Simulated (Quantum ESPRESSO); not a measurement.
# Band extrema and thermoelectric coefficients of BaO2, part 6 of 7

Wanted: the gap, valleys, effective masses and constant-relaxation-time transport of BaO2.

Quantum ESPRESSO 7.5; DFT LDA, scalar-relativistic, plane waves, GBRV ultrasoft pseudopotentials.

So far, gap on the ground-state mesh (eV): step 2 (a first look on a coarse mesh) 2.28; step 3 (relaxing the structure) 1.66. The relaxed cell has a, b, c = 3.909, 6.816, 3.460 Å (conventional setting).

### Step 7. Effective masses

Central differences along 13 directions give the curvature at each extremum. Two step lengths are used, which the caption names.

File bands.in:

```
 &control
  verbosity = 'high'
    calculation='bands',
    prefix='x',
    outdir='./tmp',
    pseudo_dir='./pseudo',
 /
 &system
  nbnd = 20
    ibrav=0,
    nat=3,
    ntyp=2,
    ecutwfc=45.0,
    ecutrho=270.0,
    occupations='fixed',
 /
 &electrons
  diago_full_acc = .true.
  diago_thr_init = 1.0d-9
    conv_thr=1.0d-12,
    mixing_beta=0.7,
    electron_maxstep=100,
 /
ATOMIC_SPECIES
 Ba    137.3270  Ba.upf
 O      15.9990  O.upf
CELL_PARAMETERS angstrom
     1.954274262   -3.408227219    0.000000000
     1.954274262    3.408227219    0.000000000
     0.000000000    0.000000000    3.460118279
ATOMIC_POSITIONS crystal
 Ba     0.000000000   0.000000000   0.000000000
 O      0.391342786   0.608657214   0.500000000
 O      0.608657214   0.391342786   0.500000000
K_POINTS crystal
 265
   0.000000000  0.000000000  0.000000000 1
   0.002488259  0.002488259  0.000000000 1
  -0.004339490  0.004339490  0.000000000 1
   0.000000000  0.000000000  0.004405559 1
  -0.001309018  0.004827948  0.000000000 1
   0.004827948 -0.001309018  0.000000000 1
   0.001759465  0.001759465  0.003115201 1
   0.001759465  0.001759465 -0.003115201 1
      [... 257 more points cut here ...]
```

Command:

```console
$ OMP_NUM_THREADS=1 mpirun -n 4 pw.x -nk 4 -in bands.in > bands.out
```

The program printed:

```text
[banner, memory and clock lines left out]
Program PWSCF v.7.5

     Atomic positions and unit cell read from directory:
     ./tmp/x.save/

     Message from routine setup:
     using ibrav=0 with symmetry is DISCOURAGED, use correct ibrav instead

     G-vector sticks info

     bravais-lattice index     =            0
     lattice parameter (alat)  =       7.4243  a.u.
     unit-cell volume          =     311.0510 (a.u.)^3
     number of atoms/cell      =            3
     number of atomic types    =            2
     number of electrons       =        22.00
     number of Kohn-Sham states=           20
     kinetic-energy cutoff     =      45.0000  Ry
     charge density cutoff     =     270.0000  Ry
     Exchange-correlation= SLA  PZ   NOGX NOGC
                           (   1   1   0   0   0   0   0)

     celldm(1)=   7.424291  celldm(2)=   0.000000  celldm(3)=   0.000000
     celldm(4)=   0.000000  celldm(5)=   0.000000  celldm(6)=   0.000000

     crystal axes: (cart. coord. in units of alat)
               a(1) = (   0.497427  -0.867506   0.000000 )
               a(2) = (   0.497427   0.867506   0.000000 )
               a(3) = (   0.000000   0.000000   0.880714 )

     reciprocal axes: (cart. coord. in units 2 pi/alat)
               b(1) = (  1.005173 -0.576365  0.000000 )
               b(2) = (  1.005173  0.576365 -0.000000 )
               b(3) = ( -0.000000  0.000000  1.135443 )

     PseudoPot. # 1 for Ba read from file:
     ./pseudo/Ba.upf
     Pseudo is Ultrasoft + core correction, Zval = 10.0
     Using radial grid of  907 points,  7 beta functions with:
                l(1) =   0
                l(2) =   0
                l(3) =   1
                l(4) =   1
                l(5) =   2
                l(6) =   2
                l(7) =   3
     Q(r) pseudized with  6 coefficients,  rinner =    1.700   1.700   1.700
                                                       1.700   1.700   1.700
                                                       1.700

     PseudoPot. # 2 for O  read from file:
     ./pseudo/O.upf
     Pseudo is Ultrasoft + core correction, Zval =  6.0
     Using radial grid of  737 points,  5 beta functions with:
                l(1) =   0
                l(2) =   0
                l(3) =   1
                l(4) =   1
                l(5) =   2
     Q(r) pseudized with  8 coefficients,  rinner =    0.900   0.900   0.900
                                                       0.900   0.900

     atomic species   valence    mass     pseudopotential
     Ba               10.00   137.32700     Ba( 1.00)
     O                 6.00    15.99900     O ( 1.00)

      8 Sym. Ops., with inversion, found

   Cartesian axes

     site n.     atom                  positions (alat units)
         1        Ba     tau(   1) = (   0.0000000   0.0000000   0.0000000  )
         2        O      tau(   2) = (   0.4974270   0.1885215   0.4403569  )
         3        O      tau(   3) = (   0.4974270  -0.1885215   0.4403569  )

   Crystallographic axes

     site n.     atom                  positions (cryst. coord.)
         1        Ba     tau(   1) = (  0.0000000  0.0000000  0.0000000  )
         2        O      tau(   2) = (  0.3913428  0.6086572  0.5000000  )
         3        O      tau(   3) = (  0.6086572  0.3913428  0.5000000  )

     number of k points=   265
                       cart. coord. in units 2pi/alat
        k(    1) = (   0.0000000   0.0000000   0.0000000), wk =   0.0075472
        k(    2) = (   0.0050023  -0.0000000   0.0000000), wk =   0.0075472
        k(    3) = (   0.0000000   0.0050023   0.0000000), wk =   0.0075472
        k(    4) = (   0.0000000   0.0000000   0.0050023), wk =   0.0075472
        k(    5) = (   0.0035371   0.0035371   0.0000000), wk =   0.0075472
        k(    6) = (   0.0035371  -0.0035371   0.0000000), wk =   0.0075472
        [...]

                       cryst. coord.
        k(    1) = (   0.0000000   0.0000000   0.0000000), wk =   0.0075472
        k(    2) = (   0.0024883   0.0024883   0.0000000), wk =   0.0075472
        k(    3) = (  -0.0043395   0.0043395   0.0000000), wk =   0.0075472
        k(    4) = (   0.0000000   0.0000000   0.0044056), wk =   0.0075472
        k(    5) = (  -0.0013090   0.0048279   0.0000000), wk =   0.0075472
        k(    6) = (   0.0048279  -0.0013090   0.0000000), wk =   0.0075472
        [...]

     Dense  grid:    23345 G-vectors     FFT dimensions: (  40,  40,  36)

     Smooth grid:    12655 G-vectors     FFT dimensions: (  32,  32,  27)

     Dynamical RAM for                 wfc:       0.48 MB

     Dynamical RAM for     wfc (w. buffer):       0.48 MB

     Dynamical RAM for           str. fact:       0.71 MB

     Dynamical RAM for           local pot:       0.00 MB

     Dynamical RAM for          nlocal pot:       1.23 MB

     Dynamical RAM for                qrad:       4.93 MB

     Dynamical RAM for          rho,v,vnew:       2.39 MB

     Dynamical RAM for           G-vectors:       1.43 MB

     Dynamical RAM for          h,s,v(r/c):       0.07 MB

     Dynamical RAM for          <psi|beta>:       0.02 MB

     Dynamical RAM for                 psi:       0.97 MB

     Dynamical RAM for                hpsi:       0.97 MB

     Dynamical RAM for                spsi:       0.97 MB

     Dynamical RAM for      wfcinit/wfcrot:       0.98 MB

     Dynamical RAM for           addusdens:      31.79 MB

     Check: negative core charge=   -0.000002

     The potential is recalculated from file :
     ./tmp/x.save/charge-density

     negative rho (up, down):  8.786E-02 0.000E+00
     Starting wfcs are   21 randomized atomic wfcs

     Band Structure Calculation
     Davidson diagonalization with overlap

     Computing kpt #:     1  of    67 on this pool

     Computing kpt #:     2  of    67 on this pool

     Computing kpt #:     3  of    67 on this pool

     Computing kpt #:     4  of    67 on this pool

     Computing kpt #:     5  of    67 on this pool

     Computing kpt #:     6  of    67 on this pool

     Computing kpt #:     7  of    67 on this pool

     Computing kpt #:     8  of    67 on this pool

     Computing kpt #:     9  of    67 on this pool

     Computing kpt #:    10  of    67 on this pool

     Computing kpt #:    11  of    67 on this pool

     Computing kpt #:    12  of    67 on this pool

     Computing kpt #:    13  of    67 on this pool

     Computing kpt #:    14  of    67 on this pool

     Computing kpt #:    15  of    67 on this pool

     Computing kpt #:    16  of    67 on this pool

[...]
Computing kpt #:    60  of    67 on this pool

     Computing kpt #:    61  of    67 on this pool

     Computing kpt #:    62  of    67 on this pool

     Computing kpt #:    63  of    67 on this pool

     Computing kpt #:    64  of    67 on this pool

     Computing kpt #:    65  of    67 on this pool

     Computing kpt #:    66  of    67 on this pool

     Computing kpt #:    67  of    67 on this pool

     ethr =  1.00E-09,  avg # of iterations = 34.0

     End of band structure calculation

          k = 0.0000 0.0000 0.0000 (  1583 PWs)   bands (ev):

   -16.9615 -11.0980  -4.2642  -1.7710  -1.3411  -1.2826   3.0427   6.0030
     6.5068   7.7403   9.5166  11.3466  14.3918  14.5263  15.7522  16.2290
    17.9174  18.0050  18.7079  18.7337

          k = 0.0050-0.0000 0.0000 (  1579 PWs)   bands (ev):

   -16.9615 -11.0981  -4.2642  -1.7709  -1.3410  -1.2828   3.0428   6.0027
     6.5065   7.7406   9.5166  11.3471  14.3918  14.5265  15.7529  16.2281
    17.9178  18.0058  18.7081  18.7328

          k = 0.0000 0.0050 0.0000 (  1579 PWs)   bands (ev):

   -16.9615 -11.0980  -4.2644  -1.7711  -1.3410  -1.2828   3.0432   6.0029
     6.5066   7.7408   9.5165  11.3469  14.3771  14.5412  15.7518  16.2292
    17.9172  18.0055  18.7077  18.7319

          k = 0.0000 0.0000 0.0050 (  1583 PWs)   bands (ev):

   -16.9614 -11.0981  -4.2641  -1.7709  -1.3413  -1.2826   3.0428   6.0026
     6.5065   7.7404   9.5165  11.3473  14.3916  14.5264  15.7527  16.2286
    17.9177  18.0052  18.6885  18.7529

     [... levels at further points cut ...]
          k = 0.0108-0.0108-0.0108 (  1582 PWs)   bands (ev):

   -16.9607 -11.0989  -4.2654  -1.7704  -1.3415  -1.2840   3.0457   5.9998
     6.5024   7.7439   9.5150  11.3529  14.3371  14.5821  15.7565  16.2242
    17.9198  18.0110  18.6510  18.7773

     XML data file, pseudopotentials, collected wavefunctions
```

It took 16 s on 4 MPI ranks of Arm Neoverse V2, shared host; peak memory 0.09 GiB.

This step gave:

| Item | Value |
| --- | --- |
| gap | 1.656 eV |
| least direct gap at the extrema | 1.83 eV |

Principal masses from central differences at 0.008 and 0.03 1/Å; none where several bands meet, where no mass tensor could be fitted or where the gap at the point is too small for a parabola; 0.04 and 0.08 1/Å away from Γ, extrapolated to zero step, since the plane-wave count jumps with k. Band extrema:

| band | point | k1 | k2 | k3 | valleys in the zone | degeneracy | E - E_VBM (eV) | direct gap there (eV) | m1 (m_e) | m2 (m_e) | m3 (m_e) | DOS mass of one valley (m_e) | conductivity mass (m_e) | non-parabolicity (1/eV) |
| --- | --- | --- | --- | --- | --- | --- | --- | --- | --- | --- | --- | --- | --- | --- |
| conduction | Γ | 0 | 0 | 0 | 1 | 1 | 1.656 | 1.83 | 0.357 | 0.583 | 1.02 | 0.596 | 0.545 | - |
| conduction | T | -0.5 | 0.5 | -0.5 | 1 | 1 | 2.468 | 2.468 | 0.325 | 0.46 | 0.828 | 0.498 | 0.464 | - |
| conduction | S | 0 | -0.5 | 0 | 2 | 1 | 2.632 | 3.026 | 0.32 | 0.542 | 0.829 | 0.524 | 0.486 | - |
| valence | T | -0.5 | 0.5 | -0.5 | 1 | 1 | 0 | 2.468 | 0.462 | 1 | 6.39 | 1.44 | 0.904 | - |
| valence | Γ | 0 | 0 | 0 | 1 | 1 | -0.1745 | 1.83 | 1.6 | 1.65 | 7.39 | 2.69 | 2.2 | - |

Cartesian directions of the cell. Directional masses, by row:

| band | point | branch from the edge | offset from the edge (eV) | m along 100 (m_e) | m along 010 (m_e) | m along 001 (m_e) | m along 110 (m_e) | m along 101 (m_e) | m along 011 (m_e) | m along 111 (m_e) |
| --- | --- | --- | --- | --- | --- | --- | --- | --- | --- | --- |
| conduction | Γ | 1 | 0 | 0.583 | 1.02 | 0.357 | 0.744 | 0.443 | 0.527 | 0.545 |
| conduction | T | 1 | 0 | 0.46 | 0.325 | 0.828 | 0.381 | 0.591 | 0.467 | 0.465 |
| conduction | S | 1 | 0 | 0.825 | 0.321 | 0.542 | 0.44 | 0.654 | 0.403 | 0.469 |
| valence | T | 1 | 0 | 0.462 | 1 | 6.36 | 0.633 | 0.862 | 1.74 | 0.904 |
| valence | Γ | 1 | 0 | 7.41 | 1.6 | 1.66 | 2.63 | 2.7 | 1.63 | 2.2 |

Band alignment, in eV, zero at the valence-band maximum:

|  | energy (eV) |
| --- | --- |
| conduction Γ | 1.66 |
| conduction T | 2.47 |
| conduction S | 2.63 |
| valence T | 0.00 |
| valence Γ | -0.17 |

The refined gap is 1.656 eV, within a few meV of the value on the ground-state mesh. Spin–orbit coupling is left out, and with these heavy atoms it can move the edges and change the masses.

[end of part 6 of 7]

[Launcher and loader lines and one remark on files are left out of these logs.]

[Logs are printed without paths, hosts, clocks, repeated set-up lines and the standing remarks that a program may print on its own settings, such as how far it seeks lower states.]

[Hosts, paths, dates, database ids (printed as entryN), source tags and the programs' standing remarks are cut or masked in the printed files.]
